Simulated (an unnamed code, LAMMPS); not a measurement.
## Glassy 94B2O3-6CaO (mol %) (77 atoms): cheaper and dearer calculations compared

One fixed geometry of glassy 94B2O3-6CaO (mol %) (77 atoms) is solved on a ladder of settings. A setting counts as converged where the r.m.s. difference of forces stays under 1 % of the r.m.s. force.

Calculated with the unnamed code; Kohn-Sham DFT, PBE, PAW (set soft_2), plane waves.

Report form: the programs' logs are mostly left out.

## Step 1: The starting structure

The cell holds 77 atoms: 30 B, 1 Ca and 46 O. Its edges and angles: a = 9.577 Å, b = 9.577 Å, c = 9.577 Å, α = 90.0°, β = 90.0°, γ = 90.0°. 77 atoms (30 B, 1 Ca, 46 O) placed at random at 1.98 g/cm³, melted at 3000 K for 20 ps at fixed volume with the Buckingham and Coulomb pair potential of Guillot and Sator (Geochim. Cosmochim. Acta 71, 1249 (2007)) with the boron terms of Wang et al. (J. Non-Cryst. Solids 498, 294 (2018)). Quenched from 3000 K to 300 K at 20 K/ps and fixed volume, held 10 ps at zero pressure.

Before any run, some limits are plain. The quench rate of 20 K/ps far exceeds what a furnace or splat quench reaches, so expect more defects and frozen-in strain than in a real sample. The network of bonds at the start is that of the classical potential that made the cell, and needn't be the one that DFT or experiment would give. Only the Γ point is sampled in the main run, in a cell whose shortest periodic width is 10 Å.

## Step 2: The classical run that made the cell

A classical potential makes the cell.

This step: classical MD, Buckingham and Coulomb pair potential of Guillot and Sator (Geochim. Cosmochim. Acta 71, 1249 (2007)) with the boron terms of Wang et al. (J. Non-Cryst. Solids 498, 294 (2018)) (LAMMPS 22 Jul 2025 - Update 4).

Contents of in.lmp:

```
# melt-quench of B30Ca1O46
units metal
atom_style charge
boundary p p p
region box block 0 9.7341 0 9.7341 0 9.7341
create_box 3 box
mass 1 10.8100   # B
mass 2 40.0780   # Ca
mass 3 15.9990   # O
create_atoms 1 random 30 812478 NULL overlap 1.5 maxtry 2000
create_atoms 2 random 1 812485 NULL overlap 1.5 maxtry 2000
create_atoms 3 random 46 812492 NULL overlap 1.5 maxtry 2000
pair_style buck/coul/long 9.0
pair_coeff * * 0.0 1.0 0.0
pair_coeff 1 3 206941.81 0.124 35.0018   # B-O
pair_coeff 2 3 155667.70 0.178 42.2597   # Ca-O
pair_coeff 3 3 9022.79 0.265 85.0921   # O-O
pair_coeff 1 1 484.40 0.35 0.0   # B-B
set type 1 charge 1.4175
set type 2 charge 0.945
set type 3 charge -0.945
kspace_style pppm 1.0e-4
neigh_modify delay 0 every 1 check yes
thermo_style custom step time temp pe press density
thermo_modify norm yes
timestep 0.001
thermo 100
min_style cg
minimize 1e-4 1e-4 200 2000
reset_timestep 0
velocity all create 3000 812479 mom yes dist gaussian
fix lim all nve/limit 0.05
fix lan all langevin 3000 3000 0.1 812480 zero yes
thermo 500
# [... 8 lines left out ...]
fix md all nvt temp 3000 300 0.1
run 135000 post no
unfix md
thermo 3333
fix md all npt temp 300 300 0.1 iso 0 0 1
run 10000 post no
unfix md
write_dump all custom glass.dump id type xs ys zs modify sort id
```

Command:

```bash
lmp -in in.lmp -log none -nocite
```

## Step 3: Plane-wave single point

The first run fixes the reference, at a cutoff of 420 eV.

Contents of input.yaml:

```yaml
crystal:
  lattice:
    - [9.57667, 0.0, 0.0]
    - [0.0, 9.57667, 0.0]
    - [0.0, 0.0, 9.57667]
  atoms:
    - { symbol: B, position: [0.12388, 0.88957, 0.39872] }
    - { symbol: B, position: [0.0592, 0.69426, 0.98042] }
    - { symbol: B, position: [0.66772, 0.7473, 0.37737] }
    - { symbol: B, position: [0.46467, 0.85402, 0.20616] }
    - { symbol: B, position: [0.59792, 0.38911, 0.75804] }
    - { symbol: B, position: [0.06427, 0.36633, 0.84674] }
    - { symbol: B, position: [0.82279, 0.10116, 0.24578] }
    - { symbol: B, position: [0.77548, 0.87412, 0.76647] }
[... 65 atom lines left out ...]
    - { symbol: O, position: [0.16161, 0.62994, 0.07747] }
    - { symbol: O, position: [0.98065, 0.59649, 0.36206] }
    - { symbol: O, position: [0.31087, 0.54136, 0.26307] }
    - { symbol: O, position: [0.74296, 0.06464, 0.12846] }
kpoints:
  mp_grid: { grid: [1, 1, 1] }
hamiltonian:
  xc: pbe
scf:
  occupations: { method: fixed }
output:
  forces: true
  stress: true
  populations: true
  dos:
    method: { smearing: { sigma: 0.1 } }
    de: 0.1
    projected: { site_lists: { B: [B], Ca: [Ca], O: [O] } }
  eigenvalues: true
  write_density: true
  write_potential: true
  volumetric_format: npy
```

Command:

```bash
dft run input.yaml --threads 4 --pin off --max-ram 8192MiB --backend cpu --events-out ev --progress --plain --runs-dir out
```

Wall time 9.2 s (4 threads of Intel Xeon Platinum 8259CL at 2.50GHz (Skylake/Cascade Lake), shared host); peak memory 1.2 GiB; 32 s of CPU time.

Read from the output:

- free energy: -32654.1303 eV
- free energy per atom: -424.0796 eV/atom
- SCF cycles: 9
- pressure: -8.813 GPa
- r.m.s. force component: 1.006 eV/Å
- longest force: 4.209 eV/Å
- Fermi energy: 2.54 eV
- gap (highest filled to lowest empty level): 4.052 eV
- spilling of the projection: 0.009059

The r.m.s. force component of 1.0 eV/Å and the pressure of -8.8 GPa set the scale for the differences below.

## Step 4: K-mesh 2×2×2

Large cells are often run on few k-points; this run checks whether the reference had enough.

input.yaml, the sections that differ from step 3:

```yaml
kpoints:
  mp_grid: { grid: [2, 2, 2] }
output:
  forces: true
  stress: true
  populations: true
  dos:
    method: { smearing: { sigma: 0.15 } }
    de: 0.1
    projected: { site_lists: { B: [B], Ca: [Ca], O: [O] } }
  eigenvalues: true
# crystal, hamiltonian, scf: as in step 3
```

Run time: 53 s. Hardware: 4 threads; peak memory 4.9 GiB; 3.4 min of CPU time.

Forces differ from the reference by 7.0 meV/Å r.m.s., 0.69 % of their size, within a tolerance of 1 %; the energy by -0.25 meV/atom and the gap by -0.029 eV. It took 53 s and 9 cycles; the reference's time can't be set against it, since the two runs asked for unlike analyses.

## Step 5: Cutoff 600 eV

A higher cutoff tests whether the basis of the reference is converged. It goes from 420 to 600 eV.

input.yaml, the sections that differ from step 4:

```yaml
kpoints:
  mp_grid: { grid: [1, 1, 1] }
output:
  forces: true
  stress: true
  populations: true
  dos:
    method: { smearing: { sigma: 0.08 } }
    de: 0.1
    projected: { site_lists: { B: [B], Ca: [Ca], O: [O] } }
  eigenvalues: true
basis:
  ecutwfc: "600 eV"
# crystal, hamiltonian, scf: as in step 4
```

The job ended after 11 s (4 threads; peak memory 1.7 GiB).

Forces differ from the reference by 0.81 meV/Å r.m.s., 0.080 % of their size, well within a tolerance of 1 %; the energy by -4.4 meV/atom and the pressure by +0.021 GPa.

## Step 6: Functional revPBE

This functional strengthens the gradient correction of exchange, which tends to weaken binding against PBE.

This step: Kohn-Sham DFT, revPBE, PAW (set soft_2), plane waves (unnamed code).

input.yaml, the sections that differ from step 5:

```yaml
hamiltonian:
  xc: revpbe
output:
  forces: true
  stress: true
  populations: true
  dos:
    method: { smearing: { sigma: 0.1 } }
    de: 0.1
    projected: { site_lists: { B: [B], Ca: [Ca], O: [O] } }
  eigenvalues: true
# crystal, kpoints, scf: as in step 5
# basis: removed
```

Wall time 10 s (4 threads); peak memory 1.2 GiB.

Forces differ from the reference by 42 meV/Å r.m.s., 4.2 % of their size; the pressure by +2.5 GPa and the gap by +0.079 eV.

## Step 7: Functional HSE06

HSE06 mixes in a quarter of exact exchange at short range, which counters self-interaction, at a higher cost.

This step: Kohn-Sham DFT, HSE06, PAW (set soft_2), plane waves (unnamed code).

Edit input.yaml of step 6 so:

```diff
@@ -10,3 +10,3 @@
 hamiltonian:
-  xc: revpbe
+  xc: hse06
 scf:
@@ -18,3 +18,3 @@
   dos:
-    method: { smearing: { sigma: 0.1 } }
+    method: { smearing: { sigma: 0.15 } }
     de: 0.1
```

The job ended after 1.8 min (4 threads; peak memory 2.3 GiB).

The program notes that the exchange threshold is loose for the stress and the SCF threshold is loose for the stress.

Forces differ from the reference by 136 meV/Å r.m.s., 13 % of their size; the pressure by -4.7 GPa and the gap by +1.8 eV. It took 1.8 min and 16 cycles; the reference's time can't be set against it, since the two runs asked for unlike analyses.

The run gave:

| Quantity | Value |
| --- | --- |
| free energy | -32650.5115 eV |
| free energy per atom | -424.0326 eV/atom |
| SCF cycles | 16 |
| pressure | -13.52 GPa |
| r.m.s. force component | 1.072 eV/Å |
| longest force | 4.467 eV/Å |
| Fermi energy | 1.278 eV |
| gap (highest filled to lowest empty level) | 5.882 eV |
| spilling of the projection | 0.009183 |

Length of the force by element:

| element | coordination | atoms | mean length of the force (eV/Å) | spread | least | most |
| --- | --- | --- | --- | --- | --- | --- |
| B | all | 30 | 2.28 | 0.938 | 0.829 | 4.47 |
| Ca | all | 1 | 1.19 | 0 | 1.19 | 1.19 |
| O | all | 46 | 1.21 | 0.576 | 0.379 | 2.74 |

Löwdin charges by element (they lack the spilled electrons, 0.045 e an atom on average):

| element | coordination | atoms | mean charge (e) | spread | least | most |
| --- | --- | --- | --- | --- | --- | --- |
| B | all | 30 | 0.731 | 0.0271 | 0.661 | 0.767 |
| Ca | all | 1 | 1.82 | 0 | 1.82 | 1.82 |
| O | all | 46 | -0.441 | 0.0555 | -0.770 | -0.399 |

Density of states as counts of states in windows of 1 eV (from the Fermi level), total and the larger projections:

| from (eV) | to (eV) | total | O p | B p |
| --- | --- | --- | --- | --- |
| -10 | -9 | 16.2 | 11.4 | 2.3 |
| -9 | -8 | 27.2 | 18.6 | 6.8 |
| -8 | -7 | 20.7 | 14.2 | 5.9 |
| -7 | -6 | 9.1 | 6.3 | 2.5 |
| -6 | -5 | 16.6 | 12.0 | 3.9 |
| -5 | -4 | 30.5 | 24.3 | 4.8 |
| -4 | -3 | 38.8 | 33.8 | 3.4 |
| -3 | -2 | 45.2 | 42.5 | 1.5 |
| -2 | -1 | 38.5 | 37.0 | 0.8 |
| -1 | 0 | 10.2 | 9.8 | 0.2 |
| 0 | 1 | 1.7 | 1.7 | 0.0 |
| 1 | 5 | 0.0 | 0.0 | 0.0 |

With fixed occupations the program's Fermi level is the highest filled level; weight inside the gap is the broadening of levels at its edges.

Between -26 and -10 eV lie 119 more states.

The levels nearest the highest filled one (over half full), pooled over k-points and spins:

| level less the highest filled one (eV) | occupation |
| --- | --- |
| -0.936 | 2 |
| -0.817 | 2 |
| -0.394 | 2 |
| -0.253 | 2 |
| -0.0074 | 2 |
| 0 | 2 |
| 5.88 | 0 |
| 6.08 | 0 |
| 6.24 | 0 |
| 6.38 | 0 |
| 6.53 | 0 |
| 6.64 | 0 |

## Step 8: Cutoff 200 eV

The basis is cut, and this run measures the price in accuracy. It goes from 420 to 200 eV.

This step: Kohn-Sham DFT, PBE, PAW (set soft_2), plane waves (unnamed code).

input.yaml, the sections that differ from step 7:

```yaml
hamiltonian:
  xc: pbe
output:
  forces: true
  stress: true
  populations: true
  dos:
    method: { smearing: { sigma: 0.1 } }
    de: 0.1
    projected: { site_lists: { B: [B], Ca: [Ca], O: [O] } }
  eigenvalues: true
basis:
  ecutwfc: "200 eV"
# crystal, kpoints, scf: as in step 7
```

The job ended after 3.8 s (4 threads; peak memory 0.67 GiB).

The program notes that the cutoff lies under the one recommended for these potentials.

Forces differ from the reference by 279 meV/Å r.m.s., 28 % of their size, far over a tolerance of 1 %; the energy by +4493 meV/atom, the pressure by +1.6 GPa and the gap by -0.24 eV. The setting is coarser than the default on purpose.

## Step 9: Support functions high

With localised support functions most steps grow linearly with size, though the diagonalisation grows faster unless the density matrix is cut; this run measures error and cost at this size.

This step: Kohn-Sham DFT, PBE, PAW (set soft_2), localised support functions (high) (unnamed code).

input.yaml, the sections that differ from step 8:

```yaml
scf:
  occupations: { method: fixed }
  eigensolver: { kind: { support_functions: { accuracy: high } } }
  max_iter: 150
output:
  forces: true
  stress: true
  populations: true
  dos:
    method: { smearing: { sigma: 0.15 } }
    de: 0.1
    projected: { site_lists: { B: [B], Ca: [Ca], O: [O] } }
  eigenvalues: true
# crystal, kpoints, hamiltonian: as in step 8
# basis: removed
```

It took 7.5 s on 4 threads; peak memory 0.61 GiB.

The run ended with an error.

The program's message: “Error: memory limit exceeded: the `scf loop` phase needs 11.14 GiB against the run's memory maximum of 8.00 GiB; largest carriers: support functions 8.08 GiB, kept support functions 1.36 GiB, density …”

The refusal is over memory: the job needs 11.14 GiB where 8.00 GiB were allowed.

## Step 10: Support functions high

After the refusal for memory the run is tried again with basis.xc_grid typed, in the hope of saving memory. Against the reference, the basis becomes support functions and the exchange-correlation grid changes.

Edit input.yaml of step 9 so:

```diff
@@ -24 +24,3 @@
   eigenvalues: true
+basis:
+  xc_grid: 1
```

The job ended after 7.6 s (4 threads; peak memory 0.59 GiB).

The run ended with an error.

The program's message: “Error: memory limit exceeded: the `scf loop` phase needs 11.10 GiB against the run's memory maximum of 8.00 GiB; largest carriers: support functions 8.08 GiB, kept support functions 1.36 GiB, density …”

The refusal is over memory: the job needs 11.10 GiB where 8.00 GiB were allowed.

## Step 11: A changed input

A doubtful change is made on purpose, to see how the program answers.

This step: Kohn-Sham DFT, scan0x, PAW (set soft_2), plane waves (unnamed code).

input.yaml, the sections that differ from step 10:

```yaml
hamiltonian:
  xc: scan0x
scf:
  occupations: { method: fixed }
  max_iter: 50
output:
  forces: true
# crystal, kpoints: as in step 10
# basis: removed
```

Run time: 0.03 s. Hardware: 4 threads; peak memory 0.038 GiB.

The run ended with an error.

The program's message: “Error: YAML parse error: error: line 87 column 7: hamiltonian.xc: unknown variant `scan0x`, expected one of `lda`, `lda-pw`, `pw92`, `pbe`, `pbesol`, `rpbe`, `revpbe`, `blyp`, `pbe0`, `revpbe0`, `b3ly …”

The fault in the input: an unknown functional (hamiltonian.xc = "scan0x"). The fix is to type the functional by a name that the program lists.

## Step 12: Other settings

Changed here: hamiltonian.pseudopotentials.accuracy = "standard" and hamiltonian.pseudopotentials.kind = "nc".

This step: Kohn-Sham DFT, PBE, norm-conserving pseudopotentials, plane waves (unnamed code).

input.yaml, the sections that differ from step 11:

```yaml
hamiltonian:
  xc: pbe
  pseudopotentials: { kind: nc, accuracy: standard }
scf:
  occupations: { method: fixed }
output:
  forces: true
  stress: true
  populations: true
  dos:
    method: { smearing: { sigma: 0.15 } }
    de: 0.1
    projected: { site_lists: { B: [B], Ca: [Ca], O: [O] } }
  eigenvalues: true
# crystal, kpoints: as in step 11
```

Elapsed: 38 s, on 4 threads; peak memory 3.1 GiB.

Forces differ from the reference by 20 meV/Å r.m.s., 2.0 % of their size; the pressure by -0.53 GPa and the gap by +0.0081 eV. It took 38 s and 12 cycles; the reference's time can't be set against it, since the two runs asked for unlike analyses.

Runs without a result: support functions high (refused); support functions high (refused).

## Step 13: Cost against change

Each row is set against the plane-wave reference (Kohn-Sham DFT, PBE, PAW (set soft_2), plane waves; r.m.s. force component 1.01 eV/Å). Energies are set beside the reference only for runs with its functional, potentials and electron count. The program adds a Pulay correction for the finite basis to its stress, so pressure follows the cutoff otherwise than in a code without one. Times are for 4 threads of Intel Xeon Platinum 8259CL at 2.50GHz (Skylake/Cascade Lake), shared host. The reference's time includes grids, which some other runs skip.

| run | Δ force, r.m.s. (meV/Å) | share of r.m.s. force (%) | Δ energy (meV/atom) | Δ pressure (GPa) | Δ gap (eV) | cycles | time | host memory (GiB) |
| --- | --- | --- | --- | --- | --- | --- | --- | --- |
| reference | - | - | - | - | - | 9 | 9.2 s | 1.2 |
| k-mesh 2×2×2 | 6.97 | 0.692 | -0.249 | 0.0169 | -0.0291 | 9 | 53 s | 4.9 |
| cutoff 600 eV | 0.808 | 0.0803 | -4.37 | 0.021 | 4.0e-4 | 9 | 11 s | 1.7 |
| functional revPBE | 42.5 | 4.22 | - | 2.50 | 0.0793 | 9 | 10 s | 1.2 |
| functional HSE06 | 136 | 13.5 | - | -4.71 | 1.83 | 16 | 1.8 min | 2.3 |
| cutoff 200 eV | 279 | 27.7 | 4493 | 1.61 | -0.237 | 11 | 3.8 s | 0.67 |
| hamiltonian.pseudopotentials.accuracy = "standard" and hamiltonian.pseudopotentials.kind = "nc" | 20.1 | 2.00 | - | -0.529 | 0.0081 | 12 | 38 s | 3.1 |

(Part 1 of 2 ends here.)

[Logs are printed without paths, hosts, clocks, repeated set-up lines and the standing remarks that a program may print on its own settings, such as how far it seeks lower states.]

[Hosts, paths, dates, database ids (printed as entryN), source tags and the programs' standing remarks are cut or masked in the printed files.]
